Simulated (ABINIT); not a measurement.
# How slowly RPA converges: LaWN3 (R3m)

Wanted: RPA correlation energy of LaWN3 (R3m), with cost.

Method: PBEsol and many-body steps on it, plane waves, in ABINIT 10.8.3.

## 1. The starting structure

It takes space group R3m (No. 160, trigonal). Conventional cell: a = 5.703 Å, b = 5.703 Å, c = 7.063 Å, α = 90.00°, β = 90.00°, γ = 120.00°. Nearest to La lie 12 N at 2.59 to 3.17 Å. W has 6 N at 1.89 to 2.19 Å nearest. N has 2 W at 1.89 to 2.19 Å and 4 La at 2.59 to 3.17 Å nearest. Farther neighbours and most contacts between anions are not listed.

The cell and positions are those that the Materials Project relaxed with its own functionals (PBE, PBE+U or r2SCAN), kept fixed. Spin-orbit coupling is left out unless a step names it.

## 2. Empty states on the mesh, 2×2×2 mesh, 237 bands

This step: ABINIT 10.8.3; DFT, PBEsol, plane waves, norm-conserving pseudopotentials.

The sums over transitions need many empty states on a uniform mesh; this step solves for them.

run.abi

```
acell 3*1.0 Angstrom
rprim 
  2.851274172693 1.646183911121 2.354208060912
  -2.851274172693 1.646183911121 2.354208060912
  -0.000000000000 -3.292367822292 2.354208060877
ntypat 3
znucl 57 74 7
natom 5
typat 1 2 3 3 3
xred 
  0.045418000000 0.045418000000 0.045418000000
  0.550814000000 0.550814000000 0.550814000000
  0.086918000000 0.595930000000 0.595930000000
  0.595930000000 0.595930000000 0.086918000000
  0.595930000000 0.086918000000 0.595930000000
pp_dirpath "pseudos"
pseudos "La.upf, W.upf, N.upf"
ecut 50
ngkpt 2 2 2
nshiftk 1
shiftk 0 0 0
kptopt 1
chksymbreak 0
iscf -2
irdden 1
istwfk *1
nband 237
nbdbuf 20
tolwfr 1e-09
nstep 60
prtvol 0
indata_prefix "in"
outdata_prefix "out"
tmpdata_prefix "tmp"
```

Launch:

```bash
$ OMP_NUM_THREADS=1 mpirun -n 4 abinit run.abi > log
```

Numbers of over 12 decimals in the logs are rounded to 6 here.

What it wrote:

```text
.Version 10.8.3 of ABINIT. v10.8.2 released Aug 2026.

 Symmetries : space group R3 m (#160); Bravais hR (rhombohedral)
[... echo of the input left out ...]
== DATASET  1 ==================================================================
-   mpi_nproc: 4, omp_nthreads: 1 (-1 if OMP is not activated)

--- !DatasetInfo
iteration_state: {dtset: 1, }
dimensions: {natom: 5, nkpt: 4, mband: 237, nsppol: 1, nspinor: 1, nspden: 1, mpw: 7604, }
cutoff_energies: {ecut:  50.0, pawecutdg:  -1.0, }
electrons: {nelect:   4.00000000E+01, charge:   0.00000000E+00, occopt:   1.00000000E+00, tsmear:   1.00000000E-02, }

 Real(R)+Recip(G) space primitive vectors, cartesian coordinates (Bohr,Bohr^-1):
 R(1)=  5.3881273  3.1108367  4.4488085  G(1)=  0.0927966  0.0535762  0.0749264
 R(2)= -5.3881273  3.1108367  4.4488085  G(2)= -0.0927966  0.0535762  0.0749264
 R(3)=  0.0000000 -6.2216735  4.4488085  G(3)=  0.0000000 -0.1071523  0.0749264
 Unit cell volume ucvol=  4.4741447E+02 bohr^3
 Angles (23,13,12)=  8.95717193E+01  8.95717193E+01  8.95717193E+01 degrees

 getcut: wavevector=  0.0000  0.0000  0.0000  ngfft=  50  50  50
         ecut(hartree)=     50.000   => boxcut(ratio)=   2.05382

--- Pseudopotential description ------------------------------------------------
- La Generated using ONCVPSP code by D. R. Hamann
- 57.00000  11.00000  180301                  znucl, zion, pspdat
12 -116133 3 -1 1812                          pspcod,pspxc,lmax,lloc,mmax
     nproj     2     2     2     2
  pspatm : epsatm=   29.08531999
         --- l  ekb(1:nproj) -->
             0    6.695600    0.639047
             1    6.383649    1.151322
             2    3.612966    0.847811
[...]
pspatm: atomic psp has been read  and splines computed

- W Generated using ONCVPSP code by D. R. Hamann
- 74.00000  14.00000  180301                  znucl, zion, pspdat
12 -116133 3 -1 1396                          pspcod,pspxc,lmax,lloc,mmax
     nproj     2     2     2     2
  pspatm : epsatm=   11.51367016
         --- l  ekb(1:nproj) -->
[...]
pspatm: atomic psp has been read  and splines computed

- N Generated using ONCVPSP code by D. R. Hamann
-  7.00000   5.00000  180301                  znucl, zion, pspdat
12 -116133 1 -1 1058                          pspcod,pspxc,lmax,lloc,mmax
     nproj     2     2     0     0
  pspatm : epsatm=    5.26508482
         --- l  ekb(1:nproj) -->
[...]
pspatm: atomic psp has been read  and splines computed

--------------------------------------------------------------------------------

================================================================================
 prteigrs : about to open file out_EIG
 Non-SCF case, kpt    1 (  0.00000  0.00000  0.00000), residuals and eigenvalues=
  6.92E-10  2.39E-10  5.50E-10  2.74E-10  7.68E-10  2.34E-10  1.46E-10  6.20E-10
  2.50E-10  1.61E-10  5.00E-10  2.01E-10  5.20E-10  8.58E-10  1.38E-10  7.48E-10
  2.54E-10  7.34E-10  1.23E-10  6.99E-10  1.44E-10  5.90E-10  5.40E-10  2.64E-10
[...]
1.37E-04  5.14E-05  3.97E-04  7.47E-04  6.36E-04
 -2.3588E+00 -1.0459E+00 -1.0459E+00 -1.0448E+00 -7.7976E-01 -1.9262E-01
 -1.8095E-01 -1.8095E-01 -1.5365E-01 -1.0939E-01 -1.0939E-01  2.6131E-01
  2.6804E-01  2.6804E-01  2.8771E-01  2.8771E-01  3.1496E-01  3.3156E-01
[...]
4.2883E+00  4.2883E+00  4.3024E+00  4.3209E+00  4.3209E+00  4.3360E+00
  4.3397E+00  4.3397E+00  4.3654E+00  4.3893E+00  4.3895E+00  4.4040E+00
[...]
prteigrs : prtvol=0 or 1, do not print more k-points.

--- !ResultsGS
iteration_state: {dtset: 1, }
comment   : Summary of ground state results
lattice_vectors:
- [  5.3881273,   3.1108367,   4.4488085, ]
- [ -5.3881273,   3.1108367,   4.4488085, ]
- [ -0.0000000,  -6.2216735,   4.4488085, ]
lattice_lengths: [   7.64860,    7.64860,    7.64860, ]
lattice_angles: [ 89.572,  89.572,  89.572, ] # degrees, (23, 13, 12)
lattice_volume:   4.4741447E+02
convergence: {deltae:  0.000E+00, res2:  0.000E+00, residm:  9.971E-10, diffor:  0.000E+00, }
etotal    :  -1.42158301E+02
entropy   :   0.00000000E+00
fermie    :   3.90939638E-01
cartesian_stress_tensor: null
pressure_GPa: null
xred      :
- [  4.5418E-02,   4.5418E-02,   4.5418E-02, La]
- [  5.5081E-01,   5.5081E-01,   5.5081E-01,  W]
- [  8.6918E-02,   5.9593E-01,   5.9593E-01,  N]
- [  5.9593E-01,   5.9593E-01,   8.6918E-02,  N]
- [  5.9593E-01,   8.6918E-02,   5.9593E-01,  N]
cartesian_forces: null
force_length_stats: {min: null, max: null, mean: null, }

 Integrated electronic density in atomic spheres:
 ------------------------------------------------
 Atom  Sphere_radius  Integrated_density
[...]
================================================================================

 ----iterations are completed or convergence reached----

 Mean square residual over all n,k,spin=   51.145E-11; max=  99.707E-11
 reduced coordinates (array xred) for    5 atoms
[...]
0.595930000000      0.595930000000      0.086918000000
       0.595930000000      0.086918000000      0.595930000000

 cartesian coordinates (angstrom) at end:
    1      0.000000    -2.27e-12     0.320770
    2     -0.000000    -2.754e-11     3.890192
    3     -1.451333    -0.837927     3.010509
    4      0.000000     1.675855     3.010509
    5      1.451333    -0.837927     3.010509
 length scales=  1.889726125908  1.889726125908  1.889726125908 bohr
              =  1.000000000000  1.000000000000  1.000000000000 angstroms
 prteigrs : about to open file out_EIG
 Eigenvalues (hartree) for nkpt=   4  k points:
 kpt#   1, nband=237, wtk=  0.12500, kpt=  0.0000  0.0000  0.0000 (reduced coord)
[...]
4.23667    4.24983    4.27371    4.28229    4.28229    4.28276    4.28825    4.28825
   4.30236    4.32089    4.32089    4.33602    4.33967    4.33967    4.36539    4.38925
   4.38946    4.40395    4.40481    4.42794    4.43664
 prteigrs : prtvol=0 or 1, do not print more k-points.

== END DATASET(S) ==============================================================
================================================================================

 -outvars: echo values of variables after computation  --------
            nband         237
             nkpt           4
          spgroup         160
 [... the other variables as echoed above ...]

 Calculation completed.
```

The job ended after 2.2 min (4 MPI ranks of Arm Neoverse V1, shared host; peak memory 0.51 GiB; 8.8 min of CPU time).

Numbers from this step:

* gap: 0.8985 eV
* k of the valence top: 0.5, 0.5, 0.5
* k of the conduction bottom: 0, 0, 0
* least direct gap: 2.232 eV
* k points computed: 4
* lowest point of the top converged band, above the valence top: 103.3407 eV

On this mesh the gap is 0.899 eV.

The density comes from a self-consistent run that is not shown.

## 3. RPA energy: 2×2×2 mesh, 52 bands, screening to 43.5 eV

The RPA dielectric matrix is built and inverted for each q.

This step: RPA screening on PBEsol, plane waves, norm-conserving pseudopotentials.

Changes to run.abi since step 2:

```diff
@@ -23,10 +23,15 @@
 chksymbreak 0
-iscf -2
-irdden 1
 istwfk *1
-nband 237
-nbdbuf 20
-tolwfr 1e-09
-nstep 60
-prtvol 0
+occopt 1
+irdwfk 1
+optdriver 3
+nband 52
+ecuteps 1.6
+inclvkb 2
+awtr 1
+symchi 1
+gwcalctyp 1
+nfreqre 0
+nfreqim 8
+gwrpacorr 1
 indata_prefix "in"
```

What it wrote:

```text
.Version 10.8.3 of ABINIT. v10.8.2 released Aug 2026.

 Symmetries : space group R3 m (#160); Bravais hR (rhombohedral)
[... echo of the input left out ...]
== DATASET  1 ==================================================================
-   mpi_nproc: 4, omp_nthreads: 1 (-1 if OMP is not activated)

--- !DatasetInfo
iteration_state: {dtset: 1, }
dimensions: {natom: 5, nkpt: 4, mband: 52, nsppol: 1, nspinor: 1, nspden: 1, mpw: 7604, }
cutoff_energies: {ecut:  50.0, pawecutdg:  -1.0, }
electrons: {nelect:   4.00000000E+01, charge:   0.00000000E+00, occopt:   1.00000000E+00, tsmear:   1.00000000E-02, }

 SCREENING: Calculation of the susceptibility and dielectric matrices

 Based on a program developped by R.W. Godby, V. Olevano, G. Onida, and L. Reining.
 Incorporated in ABINIT by V. Olevano, G.-M. Rignanese, and M. Torrent.
.Using double precision arithmetic ; gwpc =  8

[... cell and pseudopotentials left out ...]
--------------------------------------------------------------------------------

 ==== K-mesh for the wavefunctions ====
 Number of points in the irreducible wedge :     4
[... list of points left out ...]
 Together with  6 symmetry operations and time-reversal symmetry
 yields     8 points in the full Brillouin Zone.

 ==== Q-mesh for the screening function ====
 Number of points in the irreducible wedge :     4
[... list of points left out ...]
 Together with  6 symmetry operations and time-reversal symmetry
 yields     8 points in the full Brillouin Zone.

 setmesh: FFT mesh size selected  =    30x   30x   30
          total number of points  =        27000

 vcoul_init : cutoff-mode = AUXILIARY_FUNCTION
 q-points for optical limit:   1
     1)      0.000010    0.000020    0.000030

- screening: taking advantage of time-reversal symmetry
- Maximum band index for partially occupied states nbvw = 20
- Remaining bands to be divided among processors   nbcw = 32
- Number of bands treated by each node ~8

 Number of electrons calculated from density =   40.0000; Expected =   40.0000
 average of density, n =  0.089403
 r_s =    1.3874
 omega_plasma =   28.8423 [eV]

 calculating chi0 at frequencies [eV] :
  1    0.000000E+00    0.000000E+00
  2    0.000000E+00    1.343289E+03
  3    0.000000E+00    2.404413E+02
[...]
8    0.000000E+00    3.079585E+00
  9    0.000000E+00    5.512287E-01

--------------------------------------------------------------------------------
  q-point number  1        q = ( 0.000000, 0.000000, 0.000000) [r.l.u.]
--------------------------------------------------------------------------------
[... chi0 elements left out ...]
  [... further frequencies ...]

 For q-point:  0.000010 0.000020 0.000030
  dielectric constant =   9.7651
  dielectric constant without local fields =  10.6754

  Average fulfillment of the sum rule on Im[epsilon] for q-point    1 :     40.31  [%]
[... wings left out ...]
  q-point number  2        q = ( 0.500000, 0.000000, 0.000000) [r.l.u.]
--------------------------------------------------------------------------------
[... chi0 elements left out ...]
  [... further frequencies ...]

  Average fulfillment of the sum rule on Im[epsilon] for q-point    2 :     56.37  [%]

 [... 2 further q-points ...]
```

Run time: 8.6 s. Hardware: 4 MPI ranks; peak memory 0.79 GiB.

This step gave:

| Quantity | Value |
| --- | --- |
| ε∞ with local fields, on this mesh, along the program's q direction | 9.765 |
| the same without local fields | 10.68 |
| plasma frequency | 28.84 eV |
| plane waves in the screening matrix | 33 |
| RPA correlation energy | -19.65 eV |

Local fields lower ε∞ by 9 %. On a Γ-centred mesh this coarse the value itself is usually too large, while a short band sum pulls it down.

## 4. RPA energy: 2×2×2 mesh, 89 bands, screening to 70.7 eV

Changes to run.abi since step 3:

```diff
@@ -27,4 +27,4 @@
 optdriver 3
-nband 52
-ecuteps 1.6
+nband 89
+ecuteps 2.6
 inclvkb 2
```

What it wrote:

```text
.Version 10.8.3 of ABINIT. v10.8.2 released Aug 2026.

 Symmetries : space group R3 m (#160); Bravais hR (rhombohedral)
[... echo of the input left out ...]
== DATASET  1 ==================================================================
-   mpi_nproc: 4, omp_nthreads: 1 (-1 if OMP is not activated)

--- !DatasetInfo
iteration_state: {dtset: 1, }
dimensions: {natom: 5, nkpt: 4, mband: 89, nsppol: 1, nspinor: 1, nspden: 1, mpw: 7604, }
cutoff_energies: {ecut:  50.0, pawecutdg:  -1.0, }
electrons: {nelect:   4.00000000E+01, charge:   0.00000000E+00, occopt:   1.00000000E+00, tsmear:   1.00000000E-02, }

 SCREENING: Calculation of the susceptibility and dielectric matrices

 Based on a program developped by R.W. Godby, V. Olevano, G. Onida, and L. Reining.
 Incorporated in ABINIT by V. Olevano, G.-M. Rignanese, and M. Torrent.
.Using double precision arithmetic ; gwpc =  8

[... cell and pseudopotentials left out ...]
--------------------------------------------------------------------------------

 ==== K-mesh for the wavefunctions ====
 Number of points in the irreducible wedge :     4
[...]
- Number of bands treated by each node ~17

 Number of electrons calculated from density =   40.0000; Expected =   40.0000
 average of density, n =  0.089403
 r_s =    1.3874
 omega_plasma =   28.8423 [eV]

 calculating chi0 at frequencies [eV] :
  1    0.000000E+00    0.000000E+00
  2    0.000000E+00    1.343289E+03
  3    0.000000E+00    2.404413E+02
[...]
8    0.000000E+00    3.079585E+00
  9    0.000000E+00    5.512287E-01

--------------------------------------------------------------------------------
  q-point number  1        q = ( 0.000000, 0.000000, 0.000000) [r.l.u.]
--------------------------------------------------------------------------------
[... chi0 elements left out ...]
  [... further frequencies ...]

 For q-point:  0.000010 0.000020 0.000030
  dielectric constant =   9.7225
  dielectric constant without local fields =  10.7481

  Average fulfillment of the sum rule on Im[epsilon] for q-point    1 :     63.92  [%]
[... wings left out ...]
  q-point number  2        q = ( 0.500000, 0.000000, 0.000000) [r.l.u.]
--------------------------------------------------------------------------------
[... chi0 elements left out ...]
  [... further frequencies ...]

  Average fulfillment of the sum rule on Im[epsilon] for q-point    2 :     74.57  [%]

 [... 2 further q-points ...]
```

It took 15 s on 4 MPI ranks; peak memory 0.85 GiB; 58 s of CPU time.

Numbers from this step:

* ε∞ with local fields, on this mesh, along the program's q direction: 9.723
* the same without local fields: 10.75
* plasma frequency: 28.84 eV
* plane waves in the screening matrix: 81
* RPA correlation energy: -34.32 eV

## 5. RPA energy: 2×2×2 mesh, 148 bands, screening to 108.8 eV

Changes to run.abi since step 4:

```diff
@@ -27,4 +27,4 @@
 optdriver 3
-nband 89
-ecuteps 2.6
+nband 148
+ecuteps 4
 inclvkb 2
```

What it wrote:

```text
.Version 10.8.3 of ABINIT. v10.8.2 released Aug 2026.

 Symmetries : space group R3 m (#160); Bravais hR (rhombohedral)
[... echo of the input left out ...]
== DATASET  1 ==================================================================
-   mpi_nproc: 4, omp_nthreads: 1 (-1 if OMP is not activated)

--- !DatasetInfo
iteration_state: {dtset: 1, }
dimensions: {natom: 5, nkpt: 4, mband: 148, nsppol: 1, nspinor: 1, nspden: 1, mpw: 7604, }
cutoff_energies: {ecut:  50.0, pawecutdg:  -1.0, }
[...]
[... chi0 elements left out ...]
  [... further frequencies ...]

 For q-point:  0.000010 0.000020 0.000030
  dielectric constant =   9.5815
  dielectric constant without local fields =  10.7611

  Average fulfillment of the sum rule on Im[epsilon] for q-point    1 :     78.66  [%]
[... wings left out ...]
  q-point number  2        q = ( 0.500000, 0.000000, 0.000000) [r.l.u.]
--------------------------------------------------------------------------------
[... chi0 elements left out ...]
  [... further frequencies ...]

  Average fulfillment of the sum rule on Im[epsilon] for q-point    2 :     85.37  [%]

 [... 2 further q-points ...]
```

Wall time 26 s (4 MPI ranks); peak memory 1.1 GiB; 1.7 min of CPU time.

This step gave:

```yaml
eps_infinity_with_local_fields_on_this_mesh_along_the_program_s_q_direction: 9.582
the_same_without_local_fields: 10.76
plasma_frequency: 28.84 eV
plane_waves_in_the_screening_matrix: 173
rpa_correlation_energy: -46.12 eV
```

## 6. RPA energy: 2×2×2 mesh, 217 bands, screening to 144.2 eV

Changes to run.abi since step 5:

```diff
@@ -27,4 +27,4 @@
 optdriver 3
-nband 148
-ecuteps 4
+nband 217
+ecuteps 5.3
 inclvkb 2
```

What it wrote:

```text
.Version 10.8.3 of ABINIT. v10.8.2 released Aug 2026.

 Symmetries : space group R3 m (#160); Bravais hR (rhombohedral)
[... echo of the input left out ...]
== DATASET  1 ==================================================================
-   mpi_nproc: 4, omp_nthreads: 1 (-1 if OMP is not activated)

--- !DatasetInfo
iteration_state: {dtset: 1, }
dimensions: {natom: 5, nkpt: 4, mband: 217, nsppol: 1, nspinor: 1, nspden: 1, mpw: 7604, }
cutoff_energies: {ecut:  50.0, pawecutdg:  -1.0, }
[...]
[... chi0 elements left out ...]
  [... further frequencies ...]

 For q-point:  0.000010 0.000020 0.000030
  dielectric constant =   9.5716
  dielectric constant without local fields =  10.7638

  Average fulfillment of the sum rule on Im[epsilon] for q-point    1 :     86.97  [%]
[... wings left out ...]
  q-point number  2        q = ( 0.500000, 0.000000, 0.000000) [r.l.u.]
--------------------------------------------------------------------------------
[... chi0 elements left out ...]
  [... further frequencies ...]

  Average fulfillment of the sum rule on Im[epsilon] for q-point    2 :     91.69  [%]

 [... 2 further q-points ...]
```

Elapsed: 45 s, on 4 MPI ranks; peak memory 1.2 GiB; 3 min of CPU time.

Numbers from this step:

```yaml
eps_infinity_with_local_fields_on_this_mesh_along_the_program_s_q_direction: 9.572
the_same_without_local_fields: 10.76
plasma_frequency: 28.84 eV
plane_waves_in_the_screening_matrix: 251
rpa_correlation_energy: -52.7415 eV
```

## 7. RPA energy: 2×2×2 mesh, 89 bands, screening to 136.1 eV, 14 frequencies

Changes to run.abi since step 6:

```diff
@@ -27,4 +27,4 @@
 optdriver 3
-nband 217
-ecuteps 5.3
+nband 89
+ecuteps 5
 inclvkb 2
@@ -34,3 +34,3 @@
 nfreqre 0
-nfreqim 8
+nfreqim 14
 gwrpacorr 1
```

What it wrote:

```text
.Version 10.8.3 of ABINIT. v10.8.2 released Aug 2026.

 Symmetries : space group R3 m (#160); Bravais hR (rhombohedral)
[... echo of the input left out ...]
== DATASET  1 ==================================================================
-   mpi_nproc: 4, omp_nthreads: 1 (-1 if OMP is not activated)

--- !DatasetInfo
iteration_state: {dtset: 1, }
dimensions: {natom: 5, nkpt: 4, mband: 89, nsppol: 1, nspinor: 1, nspden: 1, mpw: 7604, }
cutoff_energies: {ecut:  50.0, pawecutdg:  -1.0, }
[...]
[... chi0 elements left out ...]
  [... further frequencies ...]

 For q-point:  0.000010 0.000020 0.000030
  dielectric constant =   9.5447
  dielectric constant without local fields =  10.7481

  Average fulfillment of the sum rule on Im[epsilon] for q-point    1 :     59.50  [%]
[... wings left out ...]
  q-point number  2        q = ( 0.500000, 0.000000, 0.000000) [r.l.u.]
--------------------------------------------------------------------------------
[... chi0 elements left out ...]
  [... further frequencies ...]

  Average fulfillment of the sum rule on Im[epsilon] for q-point    2 :     71.03  [%]

 [... 2 further q-points ...]
```

The job ended after 22 s (4 MPI ranks; peak memory 0.97 GiB; 89 s of CPU time).

This step gave:

```yaml
eps_infinity_with_local_fields_on_this_mesh_along_the_program_s_q_direction: 9.545
the_same_without_local_fields: 10.75
plasma_frequency: 28.84 eV
plane_waves_in_the_screening_matrix: 251
rpa_correlation_energy: -39.61 eV
```

## 8. The rungs together

Times are wall times on 4 MPI ranks of Arm Neoverse V1, shared host, good to a factor of about two.

```tsv
bands	cutoff (eV)	plane waves	frequencies	E_c (eV/atom)	time
52	43.5	33	8	-3.931	8.6 s
89	70.7	81	8	-6.863	15 s
148	108.8	173	8	-9.225	26 s
217	144.2	251	8	-10.548	45 s
89	136.1	251	14	-7.921	22 s
```

## 9. What came out

| Property | Result |
| --- | --- |
| 2×2×2 mesh, 52 bands, screening to 43.5 eV | -3.931 eV/atom |
| 2×2×2 mesh, 89 bands, screening to 70.7 eV | -6.863 eV/atom |
| 2×2×2 mesh, 148 bands, screening to 108.8 eV | -9.225 eV/atom |
| 2×2×2 mesh, 217 bands, screening to 144.2 eV | -10.548 eV/atom |
| limit by the two highest rungs | -13.07 eV/atom |

In words: Rows off the diagonal of bands and cutoff are checks and stay out of the ladder. The energy is still falling: −1.324 eV/atom over the last rung. A line in cutoff^(−3/2) puts the limit near -13.07 eV/atom, 24 % beyond the top rung; the pair below gives -11.82, so the estimate is rough. The value holds the valence electrons of these pseudopotentials alone, on one mesh; differences between structures converge far faster than the total.

[Paths, hosts, dates, memory and timing lines, banners, echoed tables and standing remarks are left out of the program output.]

[Logs are printed without paths, hosts, clocks, repeated set-up lines and the standing remarks that a program may print on its own settings, such as how far it seeks lower states.]

[Runs of the session that timed out or met a known fault of the program may be left out.]

[Hosts, paths, dates, database ids (printed as entryN), source tags and the programs' standing remarks are cut or masked in the printed files.]

[G0W0 gaps are taken among the corrected bands and points alone; a level outside them can change the order at an edge.]

[Where the unnamed code stands beside ABINIT at settings called matched, ABINIT's density can come from a denser mesh and the files from another edition; pairs whose starting gaps differed by over 0.03 eV were left out, so agreement reads better than it is.]
